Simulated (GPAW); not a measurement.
# I K ELNES/XANES of I (C2/m) from DFT, part 3 of 3

Aim: the dependence of the I K near-edge features of I (C2/m) on volume.

GPAW 26.7.0; X-ray absorption from dipole matrix elements to empty bands, plane-wave PAW LDA.

So far. Step 4 (Spectrum with XCH, I atom 1): The energy difference (zero at 33233 eV) isn't read as a photon energy: for so heavy an absorber the terms left out (the hole's spin, the functional's error) amount to tens of eV or more. Step 6 (Spectrum with XCH, I atom 1): The scaled spectrum changes by 1 % r.m.s. The highest intensity below 24 eV stays at 23.8 eV.

This is not the structure that I takes at ambient pressure and room temperature (space group No. 64); it is a model or a phase of other conditions.

## (8) Spectrum with XCH, I atom 1

Shorter bonds are expected to push antibonding states and scattering resonances up, and longer ones down; the cell is scaled to test that.

Changed against the first core-hole run: volume scale from 1 to 1.06.

xas.py reads:

```python
import numpy as np
from ase import Atoms
from ase.parallel import parprint, paropen
from gpaw import GPAW, PW, FermiDirac, Mixer, MixerDif, setup_paths
from gpaw.test import gen
setup_paths.insert(0, '.')
gen('I', name='fch1s', xcname='LDA', corehole=(1, 0, 1), write_xml=True)
from gpaw.mpi import world
world.barrier()

atoms = Atoms('I5',
    cell=[[-0.71719881, -3.77932231, 4.85559569],
     [-0.71719881, 3.77932231, 4.85559569],
     [-6.82892621, 0, 2.42779785]],
    scaled_positions=[[0.2, 0.2, 0.7],
     [0.4, 0.4, 0.9],
     [0.6, 0.6, 0.1],
     [0.8, 0.8, 0.3],
     [0, 0, 0.5]],
    pbc=True)
atoms.calc = calc = GPAW(legacy_gpaw=True, mode=PW(430), xc='LDA', setups={0: 'fch1s'},
    kpts={'size': (3, 3, 3), 'gamma': True}, occupations=FermiDirac(0.1),
    charge=-1, mixer=Mixer(0.1, 5, 50), maxiter=150,
    convergence={'density': 0.0001}, txt='scf.txt')
energy = atoms.get_potential_energy() + calc.get_reference_energy()
ef = calc.get_fermi_level()
out = dict(energy=energy, fermi=ef, forces=atoms.get_forces().tolist())
parprint(f'all-electron energy {energy:.4f} eV, Fermi level {ef:.4f} eV')
ev = np.array([[calc.get_eigenvalues(k, s) for k in range(len(calc.get_ibz_k_points()))] for s in range(calc.get_number_of_spins())])
out['homo'], out['lumo'], out['counts'] = ev[ev < ef].max(), ev[ev > ef].min(), sorted(set((ev < ef).sum((0, 2)).tolist()))
out['filled'] = (ev[:, 0] < ef).sum(1).tolist()

from ase.units import Ha
from gpaw.xas import dipole_matrix_elements
nb = int(calc.get_number_of_electrons() / 2) + 144
top, nb = nb, nb + 8 + nb // 12
nscf = calc.fixed_density(kpts={'size': (3, 3, 3), 'gamma': True}, nbands=nb,
    convergence={'bands': top, 'eigenstates': 1e-5}, maxiter=60, txt='nscf.txt')
cell = atoms.cell.array
ops = [cell.T @ U.T @ np.linalg.inv(cell.T) for U in nscf.wfs.kd.symmetry.op_scc]
E = np.arange(-6, 34, 0.1)
fwhm = np.interp(E, [4, 25], [10.6, 10.6])
Y, X, zero, highest = 0, 0, 1e9, 1e9
for spin in range(nscf.get_number_of_spins()):
    wfs = nscf.wfs
    A = dipole_matrix_elements(wfs.setups[0])
    eps = np.zeros((wfs.kd.nibzkpts, nb))
    d = np.zeros((3, A.shape[1], wfs.kd.nibzkpts, nb), complex)
    for kpt in wfs.kpt_u:
        if kpt.s == spin and 0 in kpt.P_ani:
            eps[kpt.k] = kpt.eps_n * Ha
            d[:, :, kpt.k] = (kpt.weight * wfs.nspins / 2) ** 0.5 * np.inner(A, kpt.P_ani[0])
    world.sum(eps)
    world.sum(d)
    T = np.einsum('amkn,bmkn->abkn', d, d.conj()).real
    T = sum(np.einsum('ai,ijkn,bj->abkn', R, T, R) for R in ops) / len(ops)
    empty = eps > ef
    zero, highest = min(zero, eps[empty].min()), min(highest, eps[:, top - 1].min())
    lines = [(eps, T, empty)] if spin == 0 else lines + [(eps, T, empty)]
for eps, T, empty in lines:
    f = np.einsum('aakn->akn', T).reshape(3, -1)
    x = eps.ravel() - zero
    w = np.interp(x, E, fwhm) / 2.35482
    g = np.exp(-0.5 * ((E[:, None] - x) / w) ** 2) / (w * (2 * np.pi) ** 0.5)
    Y = Y + (f * empty.ravel()) @ g.T
    X = X + (f * ~empty.ravel()) @ g.T
out.update(E=E.round(2).tolist(), xas=Y.tolist(), xes=X.tolist(), zero=zero, valid=highest - zero, nk=len(eps), nb=nb)
for i in range(0, len(E), 10):
    parprint(f'{E[i]:7.2f}', *(f'{v:10.3e}' for v in Y[:, i]))
import json
with paropen('out.json', 'w') as f:
    json.dump(out, f)
```

Started as:

```sh
OMP_NUM_THREADS=1 mpirun -n 2 gpaw python xas.py
```

Numbers of over 12 decimals in the logs are rounded to 6 here.

The program printed:

```text
Input parameters:
  charge: -1
  convergence: {density: 0.0001}
  kpts: {gamma: True,
         size: (3, 3, 3)}
  maxiter: 150
  mixer: {backend: pulay,
          beta: 0.1,
          method: separate,
          nmaxold: 5,
          weight: 50}
  mode: {ecut: 430.0,
         name: pw}
  occupations: {fixmagmom: False,
                name: fermi-dirac,
                width: 0.1}
  setups: {0: fch1s}

Initialize ...

[...]
*p    :     0.367837
*d    :     0.000000
--------------------------------

Diagonalizing with gridspacing h=0.050

state   all-electron     PAW
-------------------------------
5s:      -1.064829    -1.065317
5p:      -0.632163    -0.632599
*d:                   -0.158254
*f:                   -0.020468
-------------------------------
all-electron energy -933693.5920 eV, Fermi level 1.3333 eV
[...]
32.00  1.126e-08  1.108e-08  1.129e-08
  33.00  1.110e-08  1.108e-08  1.107e-08
[key lines of the parts left out:]
Converged after 17 iterations.
Dipole moment: (-0.216757, 0.000000, -0.200383) |e|*Ang
Free energy:    -19.474018
Fermi level: 1.33327
```

Run time: 1.7 min. Hardware: 2 MPI ranks of Arm Neoverse V2, shared host; peak memory 0.35 GiB.

```csv
E (eV),first run,this run
-2.0,0.32,0.32
-1.0,0.40,0.39
0.0,0.48,0.47
1.0,0.56,0.54
2.0,0.63,0.61
3.0,0.70,0.68
4.0,0.76,0.74
5.0,0.82,0.79
6.0,0.87,0.84
7.0,0.91,0.89
8.0,0.96,0.94
9.0,1.00,0.99
10.0,1.04,1.04
11.0,1.08,1.08
12.0,1.11,1.13
13.0,1.15,1.17
14.0,1.18,1.20
15.0,1.22,1.24
16.0,1.24,1.27
17.0,1.27,1.29
18.0,1.29,1.31
19.0,1.31,1.33
20.0,1.32,1.34
21.0,1.33,1.35
22.0,1.34,1.36
23.0,1.34,1.36
24.0,1.35,1.36
25.0,1.35,1.35
26.0,1.34,1.35
27.0,1.34,1.34
28.0,1.33,1.32
29.0,1.31,1.31
30.0,1.30,1.29
31.0,1.28,1.28
32.0,1.26,1.27
```

Against the first run the r.m.s. difference is 2 %. The highest intensity below 24 eV goes from 23.8 eV (1.35) to 23.2 eV (1.36).

The photon energy of the zero moves by -0.13 eV.

## (9) Reference energy of the supercell

The cell changes for the next run, so it gets a reference energy of its own.

The cell differs from the one that the last finished run ended in (a 6.195 → 6.253 Å, b 6.195 → 6.253 Å, c 7.248 → 7.315 Å).

scf.py reads:

```python
import numpy as np
from ase import Atoms
from ase.parallel import parprint, paropen
from gpaw import GPAW, PW, FermiDirac, Mixer, MixerDif, setup_paths
from gpaw.test import gen
setup_paths.insert(0, '.')
gen('I', name='nch1s', xcname='LDA', corehole=(1, 0, 0), write_xml=True)
from gpaw.mpi import world
world.barrier()

atoms = Atoms('I5',
    cell=[[-0.723902, -3.81464513, 4.90097772],
     [-0.723902, 3.81464513, 4.90097772],
     [-6.89275165, 0, 2.45048886]],
    scaled_positions=[[0.2, 0.2, 0.7],
     [0.4, 0.4, 0.9],
     [0.6, 0.6, 0.1],
     [0.8, 0.8, 0.3],
     [0, 0, 0.5]],
    pbc=True)
atoms.calc = calc = GPAW(legacy_gpaw=True, mode=PW(430), xc='LDA', setups={0: 'nch1s'},
    kpts={'size': (3, 3, 3), 'gamma': True}, occupations=FermiDirac(0.1),
    charge=0, mixer=Mixer(0.1, 5, 50), maxiter=150,
    convergence={'density': 0.0001}, txt='scf.txt')
energy = atoms.get_potential_energy() + calc.get_reference_energy()
ef = calc.get_fermi_level()
out = dict(energy=energy, fermi=ef, forces=atoms.get_forces().tolist())
parprint(f'all-electron energy {energy:.4f} eV, Fermi level {ef:.4f} eV')
ev = np.array([[calc.get_eigenvalues(k, s) for k in range(len(calc.get_ibz_k_points()))] for s in range(calc.get_number_of_spins())])
out['homo'], out['lumo'], out['counts'] = ev[ev < ef].max(), ev[ev > ef].min(), sorted(set((ev < ef).sum((0, 2)).tolist()))
out['filled'] = (ev[:, 0] < ef).sum(1).tolist()
import json
with paropen('out.json', 'w') as f:
    json.dump(out, f)
```

Started as:

```sh
OMP_NUM_THREADS=1 mpirun -n 2 gpaw python scf.py
```

The program printed:

```text
Input parameters:
  convergence: {density: 0.0001}
  kpts: {gamma: True,
         size: (3, 3, 3)}
  maxiter: 150
  mixer: {backend: pulay,
          beta: 0.1,
          method: separate,
          nmaxold: 5,
          weight: 50}
  mode: {ecut: 430.0,
         name: pw}
  occupations: {fixmagmom: False,
                name: fermi-dirac,
                width: 0.1}
  setups: {0: nch1s}

Initialize ...

[...]
5s(2) :    -0.647743     1.314114
*s    :     0.352257
5p(5) :    -0.266097     1.052629
*p    :     0.733903
*d    :     0.000000
--------------------------------

Diagonalizing with gridspacing h=0.050

state   all-electron     PAW
-------------------------------
5s:      -0.647743    -0.648146
5p:      -0.266097    -0.266411
*d:                    0.036048
*f:                    0.073074
-------------------------------
all-electron energy -966926.3417 eV, Fermi level 0.8528 eV
[key lines of the parts left out:]
Converged after 10 iterations.
Dipole moment: (-0.000000, 0.000000, -0.000000) |e|*Ang
Free energy:     -9.045423
Fermi level: 0.85278
```

Wall time 8.8 s (2 MPI ranks); peak memory 0.21 GiB; 17 s of CPU time.

Reference energy: -966926.342 eV with the cores included.

## (10) Spectrum with XCH, I atom 1

Shorter bonds are expected to push antibonding states and scattering resonances up, and longer ones down; the cell is scaled to test that.

Changed against the first core-hole run: volume scale from 1 to 1.09.

Changes to xas.py since step 8:

```diff
@@ -11,5 +11,5 @@
 atoms = Atoms('I5',
-    cell=[[-0.71719881, -3.77932231, 4.85559569],
-     [-0.71719881, 3.77932231, 4.85559569],
-     [-6.82892621, 0, 2.42779785]],
+    cell=[[-0.723902, -3.81464513, 4.90097772],
+     [-0.723902, 3.81464513, 4.90097772],
+     [-6.89275165, 0, 2.45048886]],
     scaled_positions=[[0.2, 0.2, 0.7],
@@ -34,3 +34,3 @@
 from gpaw.xas import dipole_matrix_elements
-nb = int(calc.get_number_of_electrons() / 2) + 144
+nb = int(calc.get_number_of_electrons() / 2) + 148
 top, nb = nb, nb + 8 + nb // 12
```

Started as:

```sh
OMP_NUM_THREADS=1 mpirun -n 2 gpaw python xas.py
```

The program printed:

```text
Input parameters:
  charge: -1
  convergence: {density: 0.0001}
  kpts: {gamma: True,
         size: (3, 3, 3)}
  maxiter: 150
  mixer: {backend: pulay,
          beta: 0.1,
          method: separate,
          nmaxold: 5,
          weight: 50}
  mode: {ecut: 430.0,
         name: pw}
  occupations: {fixmagmom: False,
                name: fermi-dirac,
                width: 0.1}
  setups: {0: fch1s}

Initialize ...

[...]
*p    :     0.367837
*d    :     0.000000
--------------------------------

Diagonalizing with gridspacing h=0.050

state   all-electron     PAW
-------------------------------
5s:      -1.064829    -1.065317
5p:      -0.632163    -0.632599
*d:                   -0.158254
*f:                   -0.020468
-------------------------------
all-electron energy -933693.5779 eV, Fermi level 1.0816 eV
[...]
32.00  1.122e-08  1.114e-08  1.121e-08
  33.00  1.108e-08  1.117e-08  1.103e-08
[key lines of the parts left out:]
Converged after 15 iterations.
Dipole moment: (-0.217175, 0.000000, -0.195282) |e|*Ang
Free energy:    -19.462154
Fermi level: 1.08159
```

It took 1.8 min on 2 MPI ranks; peak memory 0.35 GiB; 3.6 min of CPU time.

```csv
E (eV),first run,this run
-2.0,0.32,0.32
-1.0,0.40,0.39
0.0,0.48,0.46
1.0,0.56,0.53
2.0,0.63,0.60
3.0,0.70,0.66
4.0,0.76,0.72
5.0,0.82,0.78
6.0,0.87,0.83
7.0,0.91,0.89
8.0,0.96,0.94
9.0,1.00,0.99
10.0,1.04,1.04
11.0,1.08,1.08
12.0,1.11,1.13
13.0,1.15,1.17
14.0,1.18,1.21
15.0,1.22,1.25
16.0,1.24,1.28
17.0,1.27,1.30
18.0,1.29,1.32
19.0,1.31,1.34
20.0,1.32,1.35
21.0,1.33,1.36
22.0,1.34,1.36
23.0,1.34,1.36
24.0,1.35,1.36
25.0,1.35,1.35
26.0,1.34,1.35
27.0,1.34,1.33
28.0,1.33,1.32
29.0,1.31,1.31
30.0,1.30,1.29
31.0,1.28,1.28
32.0,1.26,1.27
```

The scaled spectrum changes by 2 % r.m.s. The highest intensity below 24 eV goes from 23.8 eV (1.35) to 22.8 eV (1.36).

The photon energy of the zero moves by -0.18 eV.

## (11) The volumes side by side

```csv
volume,nearest distance (Å),shift of the zero (eV),maximum 1 (eV above own zero)
0.97,2.851,+0.07,25.0
1,2.880,+0.00,24.4
1.06,2.937,-0.13,23.2
1.09,2.964,-0.18,22.8
```

The curves, each shifted by its zero's change so that they share one photon-energy axis, counted from the zero at V × 1:

```csv
E (eV),V × 0.97,V × 1,V × 1.06,V × 1.09
-2.0,0.32,0.32,0.33,0.33
-1.0,0.40,0.40,0.40,0.40
0.0,0.48,0.48,0.48,0.47
1.0,0.56,0.56,0.55,0.55
2.0,0.63,0.63,0.62,0.61
3.0,0.70,0.70,0.68,0.68
4.0,0.77,0.76,0.74,0.73
5.0,0.82,0.82,0.80,0.79
6.0,0.87,0.87,0.85,0.84
7.0,0.92,0.91,0.90,0.89
8.0,0.96,0.96,0.95,0.95
9.0,1.00,1.00,1.00,1.00
10.0,1.04,1.04,1.04,1.05
11.0,1.07,1.08,1.09,1.09
12.0,1.11,1.11,1.13,1.14
13.0,1.14,1.15,1.17,1.18
14.0,1.17,1.18,1.21,1.22
15.0,1.20,1.22,1.24,1.25
16.0,1.23,1.24,1.27,1.28
17.0,1.25,1.27,1.29,1.31
18.0,1.27,1.29,1.31,1.33
19.0,1.29,1.31,1.33,1.34
20.0,1.31,1.32,1.34,1.35
21.0,1.32,1.33,1.35,1.36
22.0,1.33,1.34,1.36,1.36
23.0,1.33,1.34,1.36,1.36
24.0,1.34,1.35,1.36,1.36
25.0,1.34,1.35,1.35,1.35
26.0,1.34,1.34,1.35,1.34
27.0,1.33,1.34,1.33,1.33
28.0,1.33,1.33,1.32,1.32
29.0,1.32,1.31,1.31,1.30
30.0,1.30,1.30,1.29,1.29
31.0,1.28,1.28,1.28,1.28
32.0,1.26,1.26,1.26,1.27
```

## (12) Outcome

| Property | Result |
| --- | --- |
| absorber and edge | I K, atom 1 of the ground-state input (counted from 1) |
| surroundings | 2 I at 2.88 Å (linear, site symmetry 2/m) |
| highest intensity below 24 eV | 23.8 eV above the zero, height 1.35 |

In words: From V × 0.97 to V × 1.09 the nearest distance grows by 0.113 Å and the zero moves by -0.26 eV. Above their own zero, the maxima move from 25.0 to 22.8 eV. The I K edge of atom 1, with 2 I at 2.88 Å (linear, site symmetry 2/m), has its main maxima at 24.4 eV (1.35) above the zero (Gaussian full width 10.6 eV). At the I K edge of atom 1 polarisation matters most near 0.8 eV, where the curves differ by 0.6 on this scale. The script folds with a Gaussian, whereas the core hole's own line is a Lorentzian, so the onset is too steep and the first peak too high. The primitive cell holds an odd number of electrons, so a spin-paired run has to come out metallic; that is right for a metal, but some such compounds are magnetic or distorted insulators. The holes are only 6.1 Å apart, so the shape is probably not converged with cell size; no larger cell was run here. Lifetime broadening is put in by hand, and intensities beyond about 20 eV depend on it and on the partial waves. The structure is a computed Materials Project entry and may be a hypothetical form.

[Banner, clock and machine lines of the logs are left out without a mark of their own.]

[Logs are printed without paths, hosts, clocks, repeated set-up lines and the standing remarks that a program may print on its own settings, such as how far it seeks lower states.]

[Hosts, paths, dates, database ids (printed as entryN), source tags and the programs' standing remarks are cut or masked in the printed files.]

[Lists of maxima count a maximum above −3 eV only where it reaches 4 % of the highest in the window and stands out from its surroundings by 2 % of it (1.5 % where it reaches 55 %); shoulders and weaker maxima are passed over, and of the rest the first, up to two pre-edge ones and the few strongest are named.]
